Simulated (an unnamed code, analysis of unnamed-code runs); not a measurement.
**Sr2SnO4(001): segregation of V_O**

How does the energy of V_O change with depth under the (001) face of Sr2SnO4? Model: a cell of 56 host atoms with 1 O taken out, a symmetric slab with vacuum.

Method: plane-wave PAW DFT, PBEsol and LDA; a slab with vacuum, neutral defects, in the unnamed code.

### Step 1. The structure

The cell holds 55 atoms: 16 Sr, 8 Sn and 31 O. Its edges and angles: a = 8.128 Å, b = 8.128 Å, c = 23.000 Å, α = 90.0°, β = 90.0°, γ = 90.0°. It derives from Sr2SnO4 (space group I4/mmm), repeated 2×2×1. Vacuum lies along c. Nearest the centre at fractional (0.461, 0.475, 0.726): Sn5 at 2.04 Å, Sr1 at 2.46 Å, Sr14 at 2.55 Å, O9 at 2.88 Å, O22 at 2.88 Å, O8 at 2.96 Å, O37 at 2.97 Å, Sr28 at 3.23 Å.

Coordinates:

```xyz
55
Lattice="8.1284 0.0000 0.0000 0.0000 8.1284 0.0000 0.0000 0.0000 23.0000" Properties=species:S:1:pos:R:3
Sr    2.2831    1.8997   16.5206
Sr    4.1435    4.3579    6.4839
Sr    4.0006    3.9413   10.2345
Sr    1.8629    2.0338   12.7685
Sn    4.0686    4.0104   14.6759
Sn    2.0380    2.0883    8.3314
O     1.6949    2.2116    6.3178
O     3.7000    1.9765   14.4024
O     2.0372    4.3909   14.4362
O     4.2885    4.1809   12.6281
O     2.3123    1.9678   10.3837
O     1.6476    4.1109    8.5719
O     4.0607    2.4598    8.0685
Sr    2.1174    5.8109   16.5182
Sr    4.2949    8.2537    6.4873
Sr    3.8849    8.1024   10.2313
Sr    1.9545    6.2178   12.7762
Sn    4.0773    8.0668   14.6754
Sn    2.0303    6.1435    8.3273
O     2.1773    5.8222    6.3152
O     4.1990    8.4123   16.6876
O     4.4459    6.0438   14.9417
O     2.0356    7.6978   14.8934
O     3.9600    7.7949   12.6272
O     1.8627    6.3601   10.3712
O     2.4046    8.1756    8.1074
O     4.0646    5.7770    8.5999
Sr    6.1796    1.7466   16.5181
Sr    8.3590    4.1886    6.4874
Sr    7.9493    4.0391   10.2312
Sr    6.0202    2.1538   12.7762
Sn    8.1421    4.0029   14.6756
Sn    6.0949    2.0794    8.3272
O     6.2424    1.7583    6.3151
O     8.2646    4.3488   16.6876
O     8.5101    1.9798   14.9410
O     6.1005    3.6338   14.8936
O     8.0253    3.7316   12.6271
O     5.9282    2.2960   10.3712
O     6.4687    4.1117    8.1075
O     8.1292    1.7129    8.5994
Sr    6.3478    5.9636   16.5208
Sr    8.2084    8.4219    6.4839
Sr    8.0639    8.0059   10.2344
Sr    5.9269    6.0982   12.7685
Sn    8.1322    8.0749   14.6760
Sn    6.1017    6.1526    8.3313
O     5.7580    6.2761    6.3179
O     7.8131    7.9262   16.6893
O     7.7642    6.0409   14.4023
O     6.1007    8.4550   14.4360
O     8.3516    8.2456   12.6280
O     6.3759    6.0324   10.3838
O     5.7117    8.1753    8.5720
O     8.1245    6.5241    8.0686
```

The cell's shortest repeat is 8.1 Å.

### Step 2. The clean slab

The slab is cut stoichiometric, symmetric and without a dipole, at the in-plane lattice of the database's bulk structure, and all its atoms relax. Miller indices refer to pymatgen's conventional standard cell, whose axes can be ordered otherwise than in the space-group symbol.

The input, slab/input.yaml:

```yaml
crystal:
  lattice:
    - [4.064182, 0.0, 0.0]
    - [0.0, 4.064182, 0.0]
    - [0.0, 0.0, 23.0]
  atoms:
    - { symbol: Sr, position: [0.5, 0.5, 0.717678] }
    - { symbol: Sr, position: [1.0, 1.0, 0.282322] }
    - { symbol: Sr, position: [1.0, 1.0, 0.4429595] }
    - { symbol: Sr, position: [0.5, 0.5, 0.5570405] }
    - { symbol: Sn, position: [1.0, 1.0, 0.6373593] }
    - { symbol: Sn, position: [0.5, 0.5, 0.3626407] }
    - { symbol: O, position: [0.5, 0.5, 0.2728862] }
    - { symbol: O, position: [1.0, 1.0, 0.7271138] }
    - { symbol: O, position: [1.0, 0.5, 0.6373593] }
    - { symbol: O, position: [0.5, 1.0, 0.6373593] }
    - { symbol: O, position: [1.0, 1.0, 0.5476048] }
    - { symbol: O, position: [0.5, 0.5, 0.4523952] }
    - { symbol: O, position: [0.5, 1.0, 0.3626407] }
    - { symbol: O, position: [1.0, 0.5, 0.3626407] }
basis:
  ecutwfc: 420
  xc_grid: 2
hamiltonian:
  xc: pbesol
  pseudopotentials: { kind: paw, paw: { folder: soft_1 }, xc_functional: pbe }
kpoints:
  mp_grid: { grid: [4, 4, 1] }
scf:
  occupations: { method: fermi_dirac, width: 0.01 }
  max_iter: 80
relax:
  f_tol: 0.01
  max_steps: 100
  random_displacement: { amplitude: 0.03, seed: 8008 }
output:
  forces: true
  eigenvalues: true
```

Command:

```console
> dft run input.yaml --threads 32 --pin off --max-ram 84787MiB --backend cuda --events-out ev --progress --plain --runs-dir out --max-vram 78GiB
```

Numbers of over 12 decimals in the logs are rounded to 6 here.

Output:

```text
[...]
Engine: dft, aarch64-unknown-linux-gnu
[...]
Pseudopotential: Sr, paw, valence charge 10, recommended cutoff 420 eV (normal), soft_1/Sr.paw
Pseudopotential: Sn, paw, valence charge 14, recommended cutoff 420 eV (normal), soft_1/Sn.paw
Pseudopotential: O, paw, valence charge 6, recommended cutoff 420 eV (normal), soft_1/O.paw
Functional definition: PBEsol
[...]
Crystal: 14 atoms, lattice volume = 379.904 Å³
Basis set: ecut = 420 eV, 7477 PW (Γ), exchange–correlation on 60×60×320 points (8 copies of the dense FFT grid, shifted against one another)
Bands: 72, of which v1, the nominal top of the filled ones, is band 58 counted from 1 (57 counted from 0)
[...]
k-points: 10 of 16 (time reversal used)
[...]
Functional: x = pbesol(κ = 0.804, μ = 0.123457), c = pbesol(β = 0.046)
[...]
SCF iter   1: F=—  HF=-30367.601103 eV  |F-HF|=—  |Δ(HF+E_count)|=         —  Δρ=4.27e-3  dr2=1.14e-1  ethr=9.54e-5  ⟨swp⟩=2.6  Hψ=2908  notcnv=0  defer=84
preconditioner: auto → Resta (q_TF=auto, 2.239 Å⁻¹)  ε∞=2.5  [insulator: Δε(μ)=2.622 eV  Ē_g=16.323 eV  σ=0.010 eV  W_gap=1.00  n_scr=72 (ndim 8)  ℏωp=19.8 eV  f_vac=0.444  D(μ)=0.00/eV (n_scr^D=0)  ε [...]
SCF iter   2: F=—  HF=-30367.584150 eV  |F-HF|=—  |Δ(HF+E_count)|=   1.70e-2  Δρ=2.45e-3  dr2=2.23e-2  ethr=9.54e-5  ⟨swp⟩=4.8  Hψ=1041  notcnv=0  defer=84
[...]
SCF 2 converged in 6 iterations: F = -30367.590989 eV  dr2 = 1.83e-5
[...]
SCF 7 converged in 10 iterations: F = -30367.692072 eV  dr2 = 1.98e-9
[...]
SCF 9 converged in 3 iterations: F = -30367.692577 eV  dr2 = 1.37e-8
[...]
SCF converged after 3 iterations
[...]
--- Band table (eV; the first three rows and the last of 10) ---
[...]
--- Relaxed structure (9 steps of the walk, 7 accepted, 0 SCFs on fresh bases) ---
[...]
```

Wall time 8.1 s (1 × NVIDIA GB200 with 32 threads of Arm Neoverse V2, shared host); peak memory 1.1 GiB; 41 s of CPU time.

Relaxation path:

| step | energy less that of the first step (eV) | largest force component (eV/Å) |
| --- | --- | --- |
| 1 | 0.0000 | 1.0322 |
| 2 | 0.0020 | 1.0985 |
| 3 | -0.0948 | 0.2064 |
| 4 | -0.0928 | 0.2047 |
| 5 | -0.0979 | 0.0170 |
| 6 | -0.0985 | 0.0085 |
| 7 | -0.0991 | 0.0438 |
| 8 | -0.0996 | 0.0026 |
| 9 | -0.0996 | 0.0026 |

Relaxation steps 2, 4 were tried and not accepted.

The atoms that moved most (Å, from the sites as typed, ahead of the random displacement, the mean shift of all atoms taken out):

```
atom      dx      dy      dz  length
 Sr1  -0.125  -0.004  -0.080   0.148
 Sr2   0.004   0.122   0.080   0.146
  O8   0.104  -0.003  -0.043   0.112
  O7   0.003  -0.102   0.043   0.111
 O10   0.003  -0.003  -0.036   0.036
 O13   0.003  -0.003   0.036   0.036
 O14   0.003   0.007   0.027   0.028
  O9  -0.007  -0.003  -0.027   0.028
```

Final coordinates:

```xyz
14
Lattice="4.0642 0.0000 0.0000 0.0000 4.0642 0.0000 0.0000 0.0000 23.0000" Properties=species:S:1:pos:R:3
Sr    1.9093    2.0251   16.4289
Sr    4.0700    4.1838    6.5764
Sr    4.0684    4.0634   10.2100
Sr    2.0320    2.0270   12.7951
Sn    4.0598    4.0582   14.6452
Sn    2.0373    2.0355    8.3599
O     2.0369    1.9275    6.3218
O     4.1698    4.0588   16.6833
O     4.0590    2.0261   14.6348
O     2.0367    4.0585   14.6259
O     4.0752    4.0574   12.5772
O     2.0381    2.0205   10.4279
O     2.0369    4.0589    8.3790
O     4.0694    2.0365    8.3704
```

With the common shift taken out, atoms move by up to 0.15 Å from the bulk-cut sites, and by up to 0.08 Å along the normal.

On a dense mesh the slab's energy differs by under 1 meV an atom, so the sampling is kept; the layers are compared at one sampling, where most of this error should cancel, which was not tested.

### Step 3. Does the supercell reconstruct?

The clean supercell is relaxed from displaced atoms, since a reconstruction that only the larger cell allows would otherwise be counted to the defect.

The input, pristine.relax/input.yaml:

```yaml
crystal:
  lattice:
    - [8.128364, 0.0, 0.0]
    - [0.0, 8.128364, 0.0]
    - [0.0, 0.0, 23.0]
  atoms:
    - { symbol: Sr, position: [0.23488976, 0.24913955, 0.71430058] }
    - { symbol: Sr, position: [0.50071797, 0.51472184, 0.28593092] }
    - { symbol: Sr, position: [0.50052053, 0.49989823, 0.44391397] }
    - { symbol: Sr, position: [0.24998994, 0.24937899, 0.55630944] }
[... 46 atom lines left out ...]
    - { symbol: O, position: [0.99935732, 0.74926106, 0.63629646] }
    - { symbol: O, position: [0.75056537, 0.99930347, 0.6359072] }
    - { symbol: O, position: [1.00134986, 0.99916289, 0.54683663] }
    - { symbol: O, position: [0.75074125, 0.74856878, 0.45338498] }
    - { symbol: O, position: [0.75059335, 0.99934443, 0.36430248] }
    - { symbol: O, position: [1.00063786, 0.75054535, 0.36393253] }
basis:
  ecutwfc: 420
  xc_grid: 2
hamiltonian:
  xc: pbesol
  pseudopotentials: { kind: paw, paw: { folder: soft_1 }, xc_functional: pbe }
kpoints:
  mp_grid: { grid: [2, 2, 1] }
scf:
  occupations: { method: fermi_dirac, width: 0.01 }
  max_iter: 100
output:
  forces: true
relax:
  f_tol: 0.015
  max_steps: 80
  random_displacement: { amplitude: 0.05, seed: 8017 }
```

Output:

```text
[...]
Crystal: 56 atoms, lattice volume = 1519.617 Å³
Basis set: ecut = 420 eV, 29653 PW (Γ), exchange–correlation on 120×120×320 points (8 copies of the dense FFT grid, shifted against one another)
Bands: 288, of which v1, the nominal top of the filled ones, is band 232 counted from 1 (231 counted from 0)
[...]
k-points: 4
[...]
SCF 2 converged in 7 iterations: F = -121469.869773 eV  dr2 = 3.10e-5
[...]
SCF 8 converged in 8 iterations: F = -121472.044278 eV  dr2 = 5.80e-6
[...]
relax step   9: F+E_penalty+E_count = -121472.17108087 eV  Δ(F+E_penalty+E_count) = -1.179e-1 eV  max|allowed force component| = 1.232e-1 eV/Å  Δτ_max = 0.0942 Å  (10 SCF iters, accepted)
[...]
relax step  12: F+E_penalty+E_count = -121472.22326071 eV  Δ(F+E_penalty+E_count) = +1.786e-4 eV  max|allowed force component| = 3.772e-2 eV/Å  Δτ_max = 0.0188 Å  (8 SCF iters, rejected (line search))
[...]
relax step  15: F+E_penalty+E_count = -121472.22402467 eV  Δ(F+E_penalty+E_count) = -2.178e-8 eV  max|allowed force component| = 1.574e-3 eV/Å  Δτ_max = 0.0000 Å  (3 SCF iters, accepted)
[...]
--- Relaxed structure (15 steps of the walk, 12 accepted, 0 SCFs on fresh bases) ---
[...]
```

The job ended after 13 s (1 × NVIDIA GB200 with 32 threads; peak memory 1.4 GiB; 55 s of CPU time).

Atoms end at most 0.52 Å from the small cell's positions: the larger cell lets the slab distort, and the defects are built on the new structure.

### Step 4. The defect, layer by layer

Each layer's defect is relaxed from random displacements, at more than one total moment, because the electrons or holes left behind may pair or not. Layer 1 is shown in full.

The input, layer1_M0.relax/input.yaml:

```yaml
crystal:
  lattice:
    - [8.128364, 0.0, 0.0]
    - [0.0, 8.128364, 0.0]
    - [0.0, 0.0, 23.0]
  atoms:
    - { symbol: Sr, position: [0.28087581, 0.23370651, 0.71828866] }
    - { symbol: Sr, position: [0.50975383, 0.5361337, 0.28190961] }
    - { symbol: Sr, position: [0.49217442, 0.48487831, 0.44497717] }
    - { symbol: Sr, position: [0.22918502, 0.25020886, 0.55515155] }
    - { symbol: Sn, position: [0.50054738, 0.49338461, 0.63808331] }
    - { symbol: Sn, position: [0.25072621, 0.25691328, 0.36223529] }
    - { symbol: O, position: [0.20851697, 0.27208933, 0.27468715] }
    - { symbol: O, position: [0.45519907, 0.24316134, 0.62619304] }
    - { symbol: O, position: [0.25063286, 0.54019045, 0.62766181] }
    - { symbol: O, position: [0.52759631, 0.5143553, 0.54904748] }
    - { symbol: O, position: [0.28447028, 0.24209649, 0.45146629] }
    - { symbol: O, position: [0.20269372, 0.50575226, 0.37269029] }
    - { symbol: O, position: [0.49957747, 0.30261844, 0.35080528] }
    - { symbol: Sr, position: [0.26049276, 0.71489401, 0.71818242] }
    - { symbol: Sr, position: [0.52838388, 1.01542214, 0.28205647] }
    - { symbol: Sr, position: [0.47794456, 0.99680294, 0.44483794] }
    - { symbol: Sr, position: [0.24046043, 0.76494744, 0.55548642] }
    - { symbol: Sn, position: [0.50161701, 0.99242065, 0.63806196] }
    - { symbol: Sn, position: [0.24977483, 0.75580865, 0.36205649] }
    - { symbol: O, position: [0.26786849, 0.71628381, 0.27457231] }
    - { symbol: O, position: [0.51658744, 1.03493165, 0.72554897] }
    - { symbol: O, position: [0.54695869, 0.74353859, 0.64963739] }
    - { symbol: O, position: [0.25043253, 0.94703029, 0.6475406] }
    - { symbol: O, position: [0.48718645, 0.95897226, 0.54900814] }
    - { symbol: O, position: [0.22916498, 0.7824541, 0.45092009] }
    - { symbol: O, position: [0.29583027, 1.00581732, 0.35249555] }
    - { symbol: O, position: [0.50004716, 0.71071725, 0.37390686] }
    - { symbol: Sr, position: [0.76025517, 0.21487311, 0.71817789] }
    - { symbol: Sr, position: [1.02836911, 0.51530761, 0.28206183] }
    - { symbol: Sr, position: [0.97797496, 0.49691856, 0.444834] }
    - { symbol: Sr, position: [0.74063802, 0.26497467, 0.55548806] }
    - { symbol: Sn, position: [1.00169164, 0.4924585, 0.63807118] }
    - { symbol: Sn, position: [0.74982764, 0.25582447, 0.36205411] }
    - { symbol: O, position: [0.76797629, 0.21631355, 0.27457116] }
    - { symbol: O, position: [1.0167652, 0.53502149, 0.7255484] }
    - { symbol: O, position: [1.04696909, 0.24356374, 0.6496097] }
    - { symbol: O, position: [0.75051576, 0.44704645, 0.64754925] }
    - { symbol: O, position: [0.98731631, 0.45908571, 0.54900585] }
    - { symbol: O, position: [0.72932376, 0.2824727, 0.45092037] }
    - { symbol: O, position: [0.79582389, 0.50585002, 0.35249855] }
    - { symbol: O, position: [1.00010096, 0.21072682, 0.3738876] }
    - { symbol: Sr, position: [0.78093997, 0.73367615, 0.71829611] }
    - { symbol: Sr, position: [1.00984385, 1.0361107, 0.28190683] }
    - { symbol: Sr, position: [0.9920752, 0.98493103, 0.4449726] }
    - { symbol: Sr, position: [0.72916186, 0.75023499, 0.55515388] }
    - { symbol: Sn, position: [1.00047357, 0.9934194, 0.63808641] }
    - { symbol: Sn, position: [0.75067286, 0.75693533, 0.36222965] }
    - { symbol: O, position: [0.7083861, 0.77211955, 0.27469022] }
    - { symbol: O, position: [0.96121656, 0.97512696, 0.72562234] }
    - { symbol: O, position: [0.95519395, 0.74318744, 0.62618822] }
    - { symbol: O, position: [0.7505446, 1.04018524, 0.62765099] }
    - { symbol: O, position: [1.02746275, 1.0144261, 0.5490433] }
    - { symbol: O, position: [0.78439777, 0.74213885, 0.45146878] }
    - { symbol: O, position: [0.70268802, 1.00577971, 0.37269646] }
    - { symbol: O, position: [0.99952425, 0.80262856, 0.35080763] }
basis:
  ecutwfc: 420
  xc_grid: 2
hamiltonian:
  xc: pbesol
  pseudopotentials: { kind: paw, paw: { folder: soft_1 }, xc_functional: pbe }
kpoints:
  mp_grid: { grid: [2, 2, 1] }
scf:
  occupations: { method: fermi_dirac, width: 0.01 }
  max_iter: 100
output:
  forces: true
relax:
  f_tol: 0.03
  max_steps: 90
  random_displacement: { amplitude: 0.05, seed: 8009 }
```

Output:

```text
[...]
Crystal: 55 atoms, lattice volume = 1519.617 Å³
Basis set: ecut = 420 eV, 29653 PW (Γ), exchange–correlation on 120×120×320 points (8 copies of the dense FFT grid, shifted against one another)
Bands: 284, of which v1, the nominal top of the filled ones, is band 229 counted from 1 (228 counted from 0)
[...]
k-points: 4
[...]
SCF 1 converged in 11 iterations: F = -120908.685509 eV  dr2 = 3.12e-6
[...]
relax step   1: F+E_penalty+E_count = -120908.68550863 eV  Δ(F+E_penalty+E_count) = +0.000e0 eV  max|allowed force component| = 2.257e0 eV/Å  Δτ_max = 0.0000 Å  (11 SCF iters, dr2 threshold 2.25e-5 eV [...]
[...]
SCF 2 converged in 7 iterations: F = -120909.371261 eV  dr2 = 2.71e-5
[...]
SCF 8 converged in 9 iterations: F = -120909.868602 eV  dr2 = 5.52e-9
[...]
SCF converged after 9 iterations
[...]
--- Relaxed structure (8 steps of the walk, 6 accepted, 0 SCFs on fresh bases) ---
[...]
```

Run time: 8.4 s. Hardware: 1 × NVIDIA GB200 with 32 threads; peak memory 1.4 GiB.

Relaxation path:

```
step  energy less that of the first step (eV)  largest force component (eV/Å)
   1                                   0.0000                          2.2566
   2                                  -0.6858                          1.2268
   3                                  -1.1110                          0.3159
   4                                  -1.0739                          0.6019
   5                                  -1.1663                          0.1102
   6                                  -1.1801                          0.0344
   7                                  -1.1750                          0.0924
   8                                  -1.1831                          0.0249
```

Relaxation steps 4, 7 were tried and not accepted.

The atoms that moved most (Å, from the sites as typed, ahead of the random displacement, the mean shift of all atoms taken out):

```csv
atom,dx,dy,dz,length
Sr14,-0.326,0.157,-0.042,0.364
Sr1,-0.074,-0.283,-0.045,0.296
O49,0.258,0.015,-0.015,0.259
Sn5,-0.070,-0.028,0.219,0.232
O10,-0.162,-0.016,0.101,0.192
Sr28,0.162,0.053,-0.015,0.171
Sr42,-0.011,0.166,-0.006,0.166
Sr45,-0.018,-0.163,0.018,0.165
```

The atoms nearest to the centre after the run:

```csv
atom,distance (Å)
Sn5,1.823
Sr1,2.735
Sr14,2.889
O9,2.898
O22,2.909
O37,3.021
O8,3.044
Sr28,3.313
```

All relaxations:

```csv
layer,depth (Å),moment (μB),outcome,structures computed,largest displacement from the input (Å),time
1,0.00,0,converged,8,0.36,8.4 s
1,0.00,2,converged,6,0.29,9.9 s
2,1.75,0,converged,13,0.28,11 s
2,1.75,2,converged,10,0.40,16 s
3,4.06,0,converged,7,0.29,7.3 s
3,4.06,2,converged,6,0.31,11 s
```

The relaxation ends 22 meV an atom lower than the displaced start, with a largest force component of 0.025 eV/Å.

(Continued in part 2 of 2.)

[Logs are printed without paths, hosts, clocks, repeated set-up lines and the standing remarks that a program may print on its own settings, such as how far it seeks lower states.]

[Hosts, paths, dates, database ids (printed as entryN), source tags and the programs' standing remarks are cut or masked in the printed files.]

[Maps of the electrostatic potential energy from the unnamed code leave out the sawtooth potential of an applied field or a dipole correction, so their vacuum need not be flat.]
